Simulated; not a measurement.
## Dielectric function and optical constants of ZnGeP2

What colour and refractive index does ZnGeP2 have at this level of theory? The cell comes from an older database entry, whose edges can differ from later determinations, mostly by under a per cent.

Method: DFT, PBE, plane-wave PAW, default files, scalar-relativistic, independent-particle optical response without local fields.

The database entry behind the starting cell differs from later determinations by our own check (c about 0.5 % long), so it need not match the best structure at ambient conditions.

### 1. Set-up

Symmetry: I-42d, No. 122, tetragonal system. Conventional cell: a = 5.460 Å, b = 5.460 Å, c = 10.760 Å, α = 90.00°, β = 90.00°, γ = 90.00°. Nearest to Ge lie 4 P at 2.31 Å. Nearest to Zn lie 4 P at 2.40 Å. Nearest to P lie 2 Ge at 2.31 Å and 2 Zn at 2.40 Å. Farther neighbours are not listed.

### 2. Ground state and bands

The self-consistent density comes first; it also tells whether there is a gap, which decides the occupations and the need for a Drude term.

This step: DFT, PBE, plane-wave PAW, default files, scalar-relativistic, ground state.

File input.yaml:

```yaml
crystal:
  lattice:
    - [-2.73, 2.73, 5.38]
    - [2.73, -2.73, 5.38]
    - [2.73, 2.73, -5.38]
  atoms:
    - { symbol: Ge, position: [0.25, 0.75, 0.5] }
    - { symbol: Ge, position: [0.5, 0.5, 0.0] }
    - { symbol: Zn, position: [0.75, 0.25, 0.5] }
    - { symbol: Zn, position: [0.0, 0.0, 0.0] }
    - { symbol: P, position: [0.139, 0.625, 0.014] }
    - { symbol: P, position: [0.875, 0.861, 0.486] }
    - { symbol: P, position: [0.611, 0.125, 0.986] }
    - { symbol: P, position: [0.375, 0.389, 0.514] }
kpoints:
  mp_grid: { grid: [6, 6, 6] }
  band_path:
    path:
      - [[0.0, 0.0, 0.0], [0.5, -0.5, 0.0], [0.5, -0.5, 0.12874511], [0.31437256, -0.31437256, 0.31437256], [0.0, 0.0, 0.0], [0.5, 0.5, -0.5], [0.68562744, 0.31437256, -0.31437256], [0.5, 0.0, 0.0], [0.75, -0.25, -0.25], [0.87125489, 0.12874511, -0.5], [0.5, 0.5, -0.5]]
      - [[0.5, -0.5, 0.0], [0.75, -0.25, -0.25]]
    npoints: 4
scf:
  occupations: { method: fermi_dirac, width: 0.05 }
  n_extra_bands: 12
hamiltonian:
  xc: pbe
  pseudopotentials: { kind: paw }
output:
  forces: true
  stress: true
  populations: true
  write_bands: true
```

On the command line:

```sh
> dft run input.yaml --threads 4 --pin off --max-ram 8192MiB --backend cpu --events-out ev --progress --plain --runs-dir out
```

Numbers of over 12 decimals in the logs are rounded to 6 here.

The program printed:

```text
scf.n_extra_bands = 12 over 36 filled bands (N_el = 72.0): the run solves 48 bands
Engine: dft, x86_64-unknown-linux-gnu
Pseudopotentials: kind: paw
Pseudopotential: Ge, paw, valence charge 14, recommended cutoff 420 eV (normal), Ge.paw
Pseudopotential: Zn, paw, valence charge 12, recommended cutoff 420 eV (normal), Zn.paw
Pseudopotential: P, paw, valence charge 5, recommended cutoff 420 eV (normal), P.paw
Functional definition: PBE
  parameter kappa = 0.804
  parameter beta = 0.066725
  exchange = pbe_x(kappa = kappa, mu = beta*pi^2/3)
  correlation = pbe_c(beta = beta)
Crystal: 8 atoms, lattice volume = 160.386 Å³
Basis set: ecut = 420 eV, 3081 PW (Γ), exchange–correlation on 90×90×90 points (8 copies of the dense FFT grid, shifted against one another)
Bands: 48, of which v1, the nominal top of the filled ones, is band 36 counted from 1 (35 counted from 0)
Symmetry: 8 space group operations
Space group: I-42d (ITA 122), of the structure as read, at distance tolerance 5.4e-5 Å
k-points: 30 of 216 (time reversal used)
Non-local potential: Ge, projectors of the file, l = 0: 2, l = 1: 2, l = 2: 3, l = 3: 1
Non-local potential: Zn, projectors of the file, l = 0: 2, l = 1: 2, l = 2: 3, l = 3: 1
Non-local potential: P, projectors of the file, l = 0: 2, l = 1: 2, l = 2: 2
PAW form: soft (Blöchl's): semilocal exchange-correlation on the pseudo side does not see the compensation charge
PAW one-centre angular grid: Ge, 590 points (default); XC on 64 Gauss nodes
PAW one-centre angular grid: Zn, 590 points (default); XC on 64 Gauss nodes
PAW one-centre angular grid: P, 110 points (default); XC on 64 Gauss nodes
Initial density: superposition of atomic densities (neutral atoms: chi_scale 0, normalization atom), corrected by the library's trained network
Initial wavefunctions: pseudopotential atomic-orbital guess
Functional: x = pbe(κ = 0.804, μ = 0.219515), c = pbe(β = 0.066725)
SCF iter   1: F=—  HF=-18252.493539 eV  |F-HF|=—  |Δ(HF+E_count)|=         —  Δρ=7.49e-4  dr2=6.80e-4  ethr=1.77e-3  ⟨swp⟩=8.5  Hψ=7034  notcnv=0  defer=26
preconditioner: auto → Resta (q_TF=auto, 2.387 Å⁻¹)  ε∞=3.6  [insulator: Δε(μ)=1.384 eV  Ē_g=15.309 eV  σ=0.050 eV  W_gap=1.00  n_scr=36 (ndim 8)  ℏωp=24.9 eV  f_vac=0.006  D(μ)=0.00/eV (n_scr^D=0)  ε∞_Penn≈3.6]
SCF iter   2: F=—  HF=-18252.489703 eV  |F-HF|=—  |Δ(HF+E_count)|=   3.84e-3  Δρ=4.27e-4  dr2=1.61e-4  ethr=9.45e-7  ⟨swp⟩=3.0  Hψ=3116  notcnv=0  defer=81
SCF iter   3: F=—  HF=-18252.489741 eV  |F-HF|=—  |Δ(HF+E_count)|=   3.75e-5  Δρ=2.28e-4  dr2=4.29e-5  ethr=2.23e-7  ⟨swp⟩=2.1  Hψ=2318  notcnv=0  defer=81
SCF iter   4: F=—  HF=-18252.489815 eV  |F-HF|=—  |Δ(HF+E_count)|=   7.45e-5  Δρ=8.09e-5  dr2=5.19e-6  ethr=5.96e-8  ⟨swp⟩=2.0  Hψ=2104  notcnv=0  defer=81
SCF iter   5: F=—  HF=-18252.489814 eV  |F-HF|=—  |Δ(HF+E_count)|=   1.35e-6  Δρ=2.60e-5  dr2=1.18e-6  ethr=7.20e-9  ⟨swp⟩=2.0  Hψ=1976  notcnv=0  defer=81
SCF iter   6: F=—  HF=-18252.489814 eV  |F-HF|=—  |Δ(HF+E_count)|=   1.92e-8  Δρ=1.45e-5  dr2=2.73e-7  ethr=1.64e-9  ⟨swp⟩=2.0  Hψ=1994  notcnv=0  defer=81
SCF iter   7: F=-18252.489814 eV  HF=-18252.489814 eV  |F-HF|=9.56e-9  |Δ(HF+E_count)|=   2.58e-7  Δρ=1.81e-6  dr2=6.98e-9  ethr=1.39e-10  ⟨swp⟩=11.5  Hψ=6773  notcnv=0
SCF 1 converged in 7 iterations: F = -18252.489814 eV  dr2 = 6.98e-9
  greatest PAW one-centre occupation: 0.998 electrons in one spin orbital (limit 2), on the Ge atom at site 1 (counted from 0), in its partial waves of l = 2
NSCF: frozen V_eff on 46 k-points
SCF converged after 7 iterations
Free energy (F): -18252.489814 eV
Harris-Foulkes:  -18252.489814 eV  (|F-HF|=9.56e-9)
Internal energy: -18252.489814 eV  (E = F + TS)
E sigma→0 (E₀):  -18252.489814 eV
Entropy (-TS):   -0.000000 eV (-0.000 meV/atom)
Fermi energy:    7.904944 eV
--- Per-component energies (eV) ---
  E_band       = -279.621732
  E_kinetic    = 766.547898
  E_local      = -9283.634999  (includes V_loc(G=0)·N_el)
  E_nonlocal   = 2197.907034
  E_hartree    = 3980.844070
  E_xc         = -672.700807
  E_vxc        = -477.764701  (∫ρ·V_xc dr)
  E_paw        = -9969.859415  (= ΣΔE_a)
  E_vpaw       = -1444.368275  (= ΣTr[D̂ρ^β])
  E_aug_tail   = -0.000071  (compensation charges beyond the density's cutoff)
  E_ewald      = -5271.593523
  E_smearing   = -0.000000  (= −TS)
  E_closure    = -0.000000  (closes the sum)
  Σ components = -18252.489814   (vs F -18252.489814, Δ=0.00e0)
--- Forces (eV/Å), atoms counted from 1 ---
  atom   1  Ge     0.00000000     0.00000000    -0.00000000
  atom   2  Ge     0.00000000    -0.00000000    -0.00000000
  atom   3  Zn     0.00000000    -0.00000000     0.00000000
  atom   4  Zn     0.00000000     0.00000000     0.00000000
  atom   5  P     -0.00000000    -0.70837462     0.00000000
  atom   6  P      0.70837462    -0.00000000     0.00000000
  atom   7  P      0.00000000     0.70837462     0.00000000
  atom   8  P     -0.70837462    -0.00000000     0.00000000
  max |Σ_I F_I| component: 9.71e-17 eV/Å
--- Stress (GPa, compression-positive) ---
        2.457593      -0.000000       0.000000
        0.000000       2.457593      -0.000000
       -0.000000       0.000000       1.987018
  P = ⅓ Tr σ = 2.3007 GPa (23.007 kbar)
--- Band table (eV; the first three rows and the last of 30) ---
  k-point 0: bands = [... 32 lower, 4.8678, 7.1869, 7.1869, 7.2430, 8.7280, 8.7565, 9.0777, 10.4660, ... 8 higher]
  k-point 1: bands = [... 32 lower, 5.1109, 5.7075, 6.5706, 7.0894, 9.0807, 9.4007, 10.3810, 10.4299, ... 8 higher]
  k-point 2: bands = [... 32 lower, 5.4271, 5.5160, 6.1426, 6.8155, 9.3455, 9.3585, 10.0485, 10.9722, ... 8 higher]
  k-point 29: bands = [... 32 lower, 5.3716, 5.3716, 6.0455, 6.0455, 8.7080, 8.7080, 8.8656, 8.8656, ... 8 higher]
--- Löwdin populations: 8 sites ---
  site symbol       q [e]
     0     Ge     13.7206
     1     Ge     13.7206
     2     Zn     10.7650
     3     Zn     10.7650
     4      P      5.5986
     5      P      5.5986
     6      P      5.5986
     7      P      5.5986
  spilling = 0.008811 (of n_electrons = 72.000000)
```

Run time: 17 s. Hardware: 4 threads of Intel Xeon at 2.50GHz (Skylake/Cascade Lake), shared host; peak memory 0.72 GiB.

This step gave:

* free energy: -18252.4898 eV
* Fermi energy: 7.905 eV
* gap by band count: 1.385 eV
* electrons: 72
* symmetry operations: 8
* pressure: 2.301 GPa
* volume: 160.4 Å³
* gap on the path: 1.340 eV
* least direct gap on the path: 1.485 eV

There is a gap, 1.34 eV on the path, so no carriers' term is needed. The cell is left with a pressure of 2.3 GPa and forces up to 0.71 eV/Å, as it stands unrelaxed at this level.

The electronic bands at the labelled points (eV, zero at the Fermi level; v1 is the highest filled band, c1 the lowest empty one):

```csv
point,v4,v3,v2,v1,c1,c2,c3,c4
Γ,-3.04,-0.72,-0.72,-0.66,0.82,0.85,1.17,2.56
halfway,-2.68,-2.27,-1.87,-0.94,1.37,1.56,2.32,3.18
X,-1.75,-1.75,-1.33,-1.33,0.72,0.72,2.47,2.47
halfway,-1.78,-1.78,-1.43,-1.43,0.83,0.83,2.67,2.67
Y,-1.85,-1.85,-1.66,-1.66,1.09,1.09,2.91,2.91
halfway,-2.61,-2.50,-1.76,-1.49,1.34,1.72,2.10,2.71
S,-2.90,-2.68,-1.76,-1.39,0.88,1.95,2.04,2.47
halfway,-2.91,-2.29,-1.66,-1.34,1.46,2.29,2.39,2.45
Γ,-3.04,-0.72,-0.72,-0.66,0.82,0.85,1.17,2.56
halfway,-2.77,-2.11,-1.37,-1.37,0.96,1.42,1.62,1.99
Z,-2.53,-2.53,-1.86,-1.86,0.80,0.80,0.96,0.96
halfway,-2.88,-2.25,-2.17,-1.70,0.68,1.33,1.42,1.51
S1,-2.90,-2.68,-1.76,-1.39,0.88,1.95,2.04,2.47
halfway,-2.95,-2.56,-2.02,-1.31,1.24,2.00,2.12,3.00
N,-2.96,-2.43,-2.19,-1.52,1.78,1.93,2.25,3.38
halfway,-2.40,-2.16,-1.85,-1.69,1.40,1.77,2.29,3.01
P,-1.73,-1.73,-1.66,-1.66,1.39,1.39,2.22,2.22
halfway,-1.87,-1.78,-1.59,-1.48,0.88,1.28,2.52,2.58
Y1,-1.85,-1.85,-1.66,-1.66,1.09,1.09,2.91,2.91
halfway,-2.34,-2.34,-1.96,-1.96,1.21,1.21,1.87,1.87
Z,-2.53,-2.53,-1.86,-1.86,0.80,0.80,0.96,0.96
jump to X,-1.75,-1.75,-1.33,-1.33,0.72,0.72,2.47,2.47
halfway,-1.75,-1.75,-1.51,-1.51,1.03,1.03,2.39,2.39
P,-1.73,-1.73,-1.66,-1.66,1.39,1.39,2.22,2.22
```

### 3. Spectrum

The spectrum is a sum over vertical transitions between filled and empty bands at the fixed density, so many empty bands are needed.

This step: DFT, PBE, plane-wave PAW, default files, scalar-relativistic, independent-particle optical response without local fields.

input.yaml, the sections that differ from step 2:

```yaml
kpoints:
  mp_grid: { grid: [6, 6, 6] }
scf:
  occupations: { method: fixed }
output:
  optics:
    e_range: [0, 14]
    de: 0.05
    sigma: 0.1
    nscf_kmesh: { grid: [6, 6, 6] }
    bands: { spectra_wanted_up_to: 14 }
# crystal, hamiltonian: as in step 2
```

The program printed:

```text
[...]
Crystal: 8 atoms, lattice volume = 160.386 Å³
Basis set: ecut = 420 eV, 3081 PW (Γ)
Bands: 44, of which v1, the nominal top of the filled ones, is band 36 counted from 1 (35 counted from 0)
Symmetry: 8 space group operations
[...]
k-points: 30 of 216 (time reversal used)
[...]
SCF iter   1: F=—  HF=-18252.493311 eV  |F-HF|=—  |Δ(HF+E_count)|=         —  Δρ=7.01e-4  dr2=4.56e-4  ethr=1.77e-3  ⟨swp⟩=5.2  Hψ=5042  notcnv=0  defer=152
[...]
SCF iter  10: F=-18252.489875 eV  HF=-18252.489875 eV  |F-HF|=7.28e-12  |Δ(HF+E_count)|=  3.27e-11  Δρ=6.29e-8  dr2=4.39e-12  ethr=1.00e-12  ⟨swp⟩=12.0  Hψ=5922  notcnv=0
SCF 1 converged in 10 iterations: F = -18252.489875 eV  dr2 = 4.39e-12
[...]
NSCF: frozen V_eff on 30 k-points
[...]
output.optics: what the bands over the 85 summed would add to eps1, eps2 and the energy-loss function is held between a lower and an upper bound (9 Lanczos steps). eps1, eps2 and their loss function (loss_summed_bands) are given on every row as the summed bands alone make them. Along an axis, on a row where the two bounds hold the loss function to about 1 % of the greater of itself and 0.5 % of |1/eps|, its cell (loss_completed) is given, with the completed eps1 and eps2 that it is formed of (a cell that is left empty reads nan in the table and null in the record). The two bounds hold it so along every axis on all 281 rows up to 14.000 eV. [rest of the remark cut]
SCF converged after 10 iterations
Free energy (F): -18252.489875 eV
[...]
Internal energy: -18252.489875 eV  (E = F + TS)
E sigma→0 (E₀):  -18252.489875 eV
Fermi energy:    7.242973 eV
[...]
--- Band table (eV; the first three rows and the last of 30) ---
  k-point 0: bands = [... 32 lower, 4.8678, 7.1869, 7.1869, 7.2430, 8.7280, 8.7565, 9.0776, 10.4660, ... 4 higher]
  k-point 1: bands = [... 32 lower, 5.1109, 5.7075, 6.5706, 7.0894, 9.0806, 9.4006, 10.3810, 10.4298, ... 4 higher]
  k-point 2: bands = [... 32 lower, 5.4271, 5.5159, 6.1426, 6.8154, 9.3455, 9.3584, 10.0485, 10.9722, ... 4 higher]
  k-point 29: bands = [... 32 lower, 5.3716, 5.3716, 6.0455, 6.0455, 8.7080, 8.7080, 8.8656, 8.8656, ... 4 higher]
```

The job ended after 2.2 min (4 threads; peak memory 1.9 GiB; 7.8 min of CPU time).

Numbers from this step:

- electronic dielectric constant ε∞, mean over x, y and z (by symmetry where fewer were run): 12.23
- absorption onset, first axis (α over 10⁴ cm⁻¹, or the direct gap if that lies higher): 1.618 eV
- main peak of Im epsilon, first axis: 4.432 eV
- photocurrent from vertical transitions in a film 500 nm thick on a perfect mirror (two passes), AM1.5G, no front reflection, all carriers collected: 25.37 mA/cm²
- least direct gap on the mesh: 1.485 eV
- bands summed: 85
- spectra valid up to: 19.72 eV
- program's estimate of the k-sum error in Im epsilon: 0.08 %
- electrons in the f-sum: 32.75

The Im ε has structure finer than the step of the table below, so its rows give means over 0.5 eV, whole bins alone (the curve runs from 0 to 14 eV). Peaks (eV: height): E ∥ x or y 2.45: 14.1, 4.45: 19.7; E ∥ z 2.35: 14.9, 3.85: 24.1.

The Im ε by photon energy; means over each step:

```csv
photon energy (eV),E ∥ x or y,E ∥ z
1.0,0,0
1.5,0.262,0.388
2.0,3.12,4.43
2.5,12.9,12.6
3.0,11.7,11.8
3.5,13.6,17.1
4.0,17.8,22.1
4.5,18.8,15.4
5.0,15.1,11.1
5.5,13.3,11.9
6.0,9.04,10.2
6.5,7.08,7.48
7.0,5.34,5.38
7.5,3.74,3.97
8.0,3.05,2.83
8.5,2.77,2.56
9.0,2.27,2.12
9.5,1.94,1.81
10.0,1.63,1.67
10.5,1.34,1.42
11.0,1.06,1.16
11.5,0.913,0.973
12.0,0.798,0.873
12.5,0.720,0.769
13.0,0.558,0.578
13.5,0.479,0.470
```

Table of Re ε by photon energy:

```csv
photon energy (eV),E ∥ x or y,E ∥ z
0.0,12.1,12.5
0.5,12.3,12.7
1.0,13.1,13.6
1.5,15.2,16.0
2.0,19.8,21.5
2.5,15.5,13.6
3.0,12.5,13.4
3.5,12.1,13.4
4.0,8.28,3.31
4.5,2.01,-1.11
5.0,-0.532,-1.15
5.5,-5.70,-1.29
6.0,-5.24,-4.84
6.5,-4.96,-4.52
7.0,-4.90,-4.92
7.5,-4.28,-4.49
8.0,-3.21,-3.55
8.5,-2.91,-2.77
9.0,-2.56,-2.55
9.5,-2.21,-2.00
10.0,-2.05,-1.93
10.5,-1.84,-1.70
11.0,-1.56,-1.54
11.5,-1.30,-1.29
12.0,-1.11,-1.10
12.5,-0.954,-0.981
13.0,-0.813,-0.843
13.5,-0.641,-0.650
14.0,-0.491,-0.484
```

The reflectivity at normal incidence has structure finer than the step of the table below, so its rows give means over 0.5 eV, whole bins alone (the curve runs from 0 to 14 eV). Peaks (eV: height): E ∥ x or y 2.30: 45.5, 7.45: 60.2, 10.75: 56.8; E ∥ z 2.25: 46.3, 4.20: 54.7, 7.60: 60.7, 11.05: 53.9, 12.90: 55.1.

Reflectivity at normal incidence against photon energy; means over each step:

```csv
photon energy (eV),E ∥ x or y (%),E ∥ z (%)
0.5,31.0,31.6
1.0,32.3,33.0
1.5,35.1,36.0
2.0,40.7,42.1
2.5,43.5,42.6
3.0,40.4,41.3
3.5,42.3,46.2
4.0,46.8,53.3
4.5,51.0,52.1
5.0,50.6,46.9
5.5,56.3,48.0
6.0,56.0,54.7
6.5,56.4,55.4
7.0,58.3,58.6
7.5,59.7,59.7
8.0,55.3,59.0
8.5,53.9,54.4
9.0,54.5,55.2
9.5,53.6,52.2
10.0,54.6,51.8
10.5,55.5,51.9
11.0,56.3,53.3
11.5,54.5,52.6
12.0,53.3,50.9
12.5,52.2,51.2
13.0,54.4,54.6
13.5,52.3,53.4
```

The loss function −Im 1/ε at q → 0 by energy loss; read off at these points:

```csv
energy loss (eV),E ∥ x or y,E ∥ z
1.0,0,0
1.5,4.8e-4,0.00105
2.0,0.00475,0.00555
2.5,0.0321,0.0367
3.0,0.0398,0.0367
3.5,0.0413,0.0367
4.0,0.0454,0.0441
4.5,0.0507,0.0618
5.0,0.0680,0.0922
5.5,0.0624,0.0815
6.0,0.0832,0.0799
6.5,0.0951,0.0975
7.0,0.102,0.101
7.5,0.115,0.110
8.0,0.155,0.137
8.5,0.172,0.180
9.0,0.194,0.193
9.5,0.224,0.249
10.0,0.238,0.257
10.5,0.261,0.291
11.0,0.297,0.312
11.5,0.359,0.371
12.0,0.425,0.440
12.5,0.505,0.495
13.0,0.572,0.551
13.5,0.747,0.728
14.0,1.01,1.02
```

Values under 1 per cm are given as 1. Absorption coefficient against photon energy:

```csv
photon energy (eV),E ∥ x or y (1/cm),E ∥ z (1/cm)
0.000,1,1
0.500,1,1
1.000,1,1
1.500,2151,5118
2.000,42644,56845
2.500,4.2e5,3.9e5
3.000,4.6e5,4.4e5
3.500,5.8e5,6.9e5
4.000,9.9e5,1.3e6
4.500,1.4e6,1.3e6
5.000,1.4e6,1.2e6
5.500,1.8e6,1.4e6
6.000,1.7e6,1.7e6
6.500,1.7e6,1.7e6
7.000,1.7e6,1.7e6
7.500,1.7e6,1.7e6
8.000,1.6e6,1.6e6
8.500,1.6e6,1.6e6
9.000,1.6e6,1.6e6
9.500,1.5e6,1.5e6
10.000,1.5e6,1.5e6
10.500,1.5e6,1.5e6
11.000,1.5e6,1.5e6
11.500,1.4e6,1.4e6
12.000,1.4e6,1.4e6
12.500,1.3e6,1.3e6
13.000,1.2e6,1.3e6
13.500,1.2e6,1.2e6
14.000,1.1e6,1.1e6
```

From ε follow the optical constants at some laser and lamp lines:

```csv
wavelength (nm),n xy,k xy,R (%) xy,1/α xy,n z,k z,R (%) z,1/α z
1550,3.57,0.000,31.6,over 1 mm,3.63,0.000,32.3,over 1 mm
800,3.95,0.031,35.5,2.0 µm,4.05,0.056,36.4,1.1 µm
532,4.74,1.340,45.4,32 nm,4.60,1.599,45.7,26 nm
405,3.84,1.514,40.3,21 nm,3.99,1.418,40.7,23 nm
365,3.81,1.705,41.5,17 nm,4.18,1.926,45.3,15 nm
308,3.73,2.436,47.3,10 nm,3.54,3.114,53.3,7.9 nm
248,2.66,2.759,49.4,7.2 nm,2.19,2.443,45.7,8.1 nm
```

Rows near the edge hang on the gap, which this functional as a rule makes too small, and phonon-assisted absorption is left out.

At 1064 nm the birefringence n(z) − n(x) is +0.072: the crystal is uniaxial positive at this level.

The f-sum over the summed bands holds 32.8 of the cell's 72 electrons outside the frozen cores, 22 of which lie in bands more than 12 eV below the Fermi level, whose transitions come at higher energies. Up to 14 eV the strength has a mean oscillator energy of 4.7 eV, close to the main peak.

### 4. What came out

* gap on the path: 1.34 eV
* least direct gap on the path: 1.49 eV
* electronic dielectric constant ε∞, mean over x, y and z (by symmetry where fewer were run) (independent particles): 12.2
* absorption onset, first axis (α over 10⁴ cm⁻¹, or the direct gap if that lies higher): 1.62 eV
* main peak of Im epsilon, first axis: 4.43 eV
* photocurrent from vertical transitions in a film 500 nm thick on a perfect mirror (two passes), AM1.5G, no front reflection, all carriers collected: 25.4 mA/cm²

In words: At this level (PBE, independent particles) ZnGeP2 has a mean ε∞ = 12.2 and n = 3.57 at 1550 nm (E ∥ x); absorption sets in near 1.6 eV, and Im ε peaks at 4.4 eV (E ∥ x). The gap is indirect (1.34 eV), so absorption without phonons can begin only at the direct gap of 1.49 eV. The absorption coefficient passes 10⁴ cm⁻¹ at 1.62 eV, in the infrared, so it absorbs across the visible. Distinct maxima of Im ε, read by a parabola through the highest points, lie at 2.47 eV (14), 4.43 eV (20) and 5.31 eV (16) for E ∥ x or y. The static values by axis are 12.11 (xy), 12.48 (z). The f-sum over the summed bands holds 32.8 of the cell's 72 electrons outside the frozen cores, 22 of which lie in bands more than 12 eV below the Fermi level, whose transitions come at higher energies. Up to 14 eV the strength has a mean oscillator energy of 4.7 eV, close to the main peak. At 1064 nm the birefringence n(z) − n(x) is +0.072: the crystal is uniaxial positive at this level. Excitons and phonon-assisted transitions are missing, and so are local fields; PBE gaps are as a rule too small, which pulls the onset down and ε∞ up. In the base run ε includes the program's bounded estimate of what the bands above those summed add.

[Logs are printed without paths, hosts, clocks, repeated set-up lines and the standing remarks that a program may print on its own settings, such as how far it seeks lower states.]

[Hosts, paths, dates, database ids (printed as entryN), source tags and the programs' standing remarks are cut or masked in the printed files.]
